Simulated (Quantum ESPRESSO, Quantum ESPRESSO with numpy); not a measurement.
# BaTe: deformation potentials from strained cells, part 3 of 3

Aim: how do the band edges of BaTe move and split under small strains? The cell was relaxed beforehand at this level; its volume lies 9.4 % under that of the starting entry.

Quantum ESPRESSO 7.5; DFT LDA, scalar-relativistic, plane waves, GBRV ultrasoft pseudopotentials.

So far. Step 14 (Ground state of the strained cell: shear along [111] …): The run ends at a pressure of 0.05 GPa.

## (15) Strained cell: shear along [111], -1 %

File bands.in:

```
 &control
  verbosity = 'high'
    calculation='bands',
    prefix='x',
    outdir='./tmp',
    pseudo_dir='./pseudo',
 /
 &system
  nbnd = 15
    ibrav=0,
    nat=2,
    ntyp=2,
    ecutwfc=40.0,
    ecutrho=240.0,
    occupations='fixed',
 /
 &electrons
  diago_full_acc = .true.
  diago_thr_init = 1.0d-9
    conv_thr=1.0d-10,
    mixing_beta=0.7,
    electron_maxstep=100,
 /
ATOMIC_SPECIES
 Ba    137.3270  Ba.upf
 Te    127.6000  Te.upf
CELL_PARAMETERS angstrom
     4.123972873   -0.041239729   -0.041239729
    -0.041239729    4.123972873   -0.041239729
    -0.041239729   -0.041239729    4.123972873
ATOMIC_POSITIONS crystal
 Ba     0.000000000   0.000000000   0.000000000
 Te     0.500000000   0.500000000   0.500000000
K_POINTS crystal
 7
   0.000000000  0.000000000  0.000000000 1
   0.000000000  0.500000000  0.500000000 1
   0.500000000  0.000000000  0.500000000 1
   0.500000000  0.500000000  0.000000000 1
   0.000000000  0.500000000  0.500000000 1
   0.500000000  0.000000000  0.500000000 1
   0.500000000  0.500000000  0.000000000 1
```

Command:

```sh
> OMP_NUM_THREADS=1 mpirun -n 4 pw.x -nk 4 -in bands.in > bands.out
```

The log of the run:

```text
[banner, memory and clock lines left out]
Program PWSCF v.7.5

     Atomic positions and unit cell read from directory:
     ./tmp/x.save/

     Message from routine setup:
     using ibrav=0 with symmetry is DISCOURAGED, use correct ibrav instead

     G-vector sticks info

     bravais-lattice index     =            0
     lattice parameter (alat)  =       7.7940  a.u.
     unit-cell volume          =     473.1652 (a.u.)^3
     number of atoms/cell      =            2
     number of atomic types    =            2
     number of electrons       =        16.00
[...]
-19.7066  -5.2589  -5.2486  -4.6210  -2.0027   5.9213   6.0113   8.0834
     8.8905  10.6656  10.9984  11.0759  14.6171  14.6453  14.8564

          k = 0.5052 0.5052 0.0101 (  2022 PWs)   bands (ev):

   -19.7066  -5.2589  -5.2486  -4.6210  -2.0027   5.9213   6.0113   8.0834
     8.8905  10.6656  10.9984  11.0759  14.6171  14.6453  14.8564

     [... levels at further points cut ...]
          k = 0.5052 0.5052 0.0101 (  2022 PWs)   bands (ev):

   -19.7066  -5.2589  -5.2486  -4.6210  -2.0027   5.9213   6.0113   8.0834
     8.8905  10.6656  10.9984  11.0759  14.6171  14.6453  14.8564

     XML data file, pseudopotentials, collected wavefunctions
```

Wall time 1.5 s (4 MPI ranks of Arm Neoverse V2, shared host); peak memory 0.22 GiB; 5.6 s of CPU time.

From the highest filled level of the list; bands 1 to 8 are filled. Levels at the listed points:

```
 k1   k2   k3  band 6 (eV)  band 7 (eV)  band 8 (eV)  band 9 (eV)  band 10 (eV)  band 11 (eV)
  0    0    0      -0.3366      -0.3366      -0.3317       0.4959        0.4959          2.75
  0  0.5  0.5       -2.162       -2.072            0       0.8071         2.582         2.915
0.5    0  0.5       -2.162       -2.072            0       0.8071         2.582         2.915
0.5  0.5    0       -2.162       -2.072            0       0.8071         2.582         2.915
  0  0.5  0.5       -2.162       -2.072            0       0.8071         2.582         2.915
0.5    0  0.5       -2.162       -2.072            0       0.8071         2.582         2.915
0.5  0.5    0       -2.162       -2.072            0       0.8071         2.582         2.915
```

## (16) Deformation potentials

Levels of different cells share no zero. Differences between bands need none; single edges are taken against the potential at the nuclei and a deep semicore band.

This step: DFT LDA, scalar-relativistic, plane waves, GBRV ultrasoft pseudopotentials (Quantum ESPRESSO with numpy post-processing).

Numbers from this step:

| Property | Result |
| --- | --- |
| bulk modulus | 40.3 GPa |
| conduction volume potential | 4.325 eV, from the deepest semicore band |
| valence volume potential | 1.653 eV, from the deepest semicore band |
| C11 | 92.4 GPa |
| C12 | 14 GPa |
| C44 | 12 GPa |
| effective acoustic potentials | 4.33 eV, electrons, as the scattering model takes them: the volume part, with a shear part where a uniaxial potential or b and d were obtained; below cubic symmetry the r.m.s. over the strain directions that were run, each counted once |
| volume deformation potential of the gap | 2.673 eV, dE_gap/dlnV |
| pressure coefficient of the gap | -66.3 meV/GPa |

Central differences at +-0.01; hydro per unit volume strain; trig: xy = yz = xz; mean over a degenerate set; potential at the nuclei: smooth potential under a Gaussian of 0.2 Å, mean over atoms; neither reference gives absolute potentials. Deformation, by row:

```
strain        band  point  kx (Å⁻¹)  ky (Å⁻¹)  kz (Å⁻¹)  dE/d(strain), from the electrostatic potential at the nuclei (eV)  the same from the deepest semicore band (eV)  lowest branch less the mean (eV)  highest branch less the mean (eV)
 hydro  conduction      Γ         0         0         0                                                              3.771                                         4.325                                 0                                  0
 hydro  conduction      M         0    -0.762    -0.762                                                              2.048                                         2.602                                 -                                  -
 hydro     valence      M         0    -0.762    -0.762                                                              1.099                                         1.653                                 -                                  -
    zz  conduction      Γ         0         0         0                                                              3.767                                         4.323                            -0.652                              0.652
    zz  conduction      M         0    -0.762    -0.762                                                              0.764                                          1.32                                 -                                  -
    zz  conduction      M    -0.762    -0.762         0                                                              4.612                                         5.168                                 -                                  -
    zz     valence      M         0    -0.762    -0.762                                                              3.898                                         4.454                                 -                                  -
    zz     valence      M    -0.762    -0.762         0                                                             -4.508                                        -3.952                                 -                                  -
  trig  conduction      Γ         0         0         0                                                              0.008                                         0.011                                 0                                  0
  trig  conduction      M         0    -0.762    -0.762                                                             -0.025                                        -0.021                                 -                                  -
  trig     valence      M         0    -0.762    -0.762                                                             -0.004                                        -0.001                                 -                                  -
```

One per cent more volume, by uniform scaling, moves the gap of 0.49 eV by +27 meV.

## (17) Results

```yaml
bulk_modulus: 40.3 GPa
conduction_volume_potential: 4.325 eV, from the deepest semicore band
valence_volume_potential: 1.653 eV, from the deepest semicore band
c11: 92.4 GPa
c12: 14 GPa
c44: 12 GPa
effective_acoustic_potentials: 4.33 eV, electrons, as the scattering model takes them: the volume part, with a shear part where a uniaxial potential or b and d were obtained; below cubic symmetry the r.m.s. over the strain directions that were run, each counted once
volume_deformation_potential_of_the_gap: 2.673 eV, dE_gap/dlnV
pressure_coefficient_of_the_gap: -66.3 meV/GPa
```

The gap changes by 2.67 eV per unit of uniform volume strain, and by -66 meV per GPa of hydrostatic pressure. Uniform shrinking of the cell narrows the gap. Differences between bands need no reference. Shifts of a single edge depend on the reference, and neither one used here is absolute. Spin–orbit coupling is left out, which can shift and split bands of the heavier elements.

[Launcher and loader lines and one remark on files are left out of these logs.]

[Logs are printed without paths, hosts, clocks, repeated set-up lines and the standing remarks that a program may print on its own settings, such as how far it seeks lower states.]

[Hosts, paths, dates, database ids (printed as entryN), source tags and the programs' standing remarks are cut or masked in the printed files.]
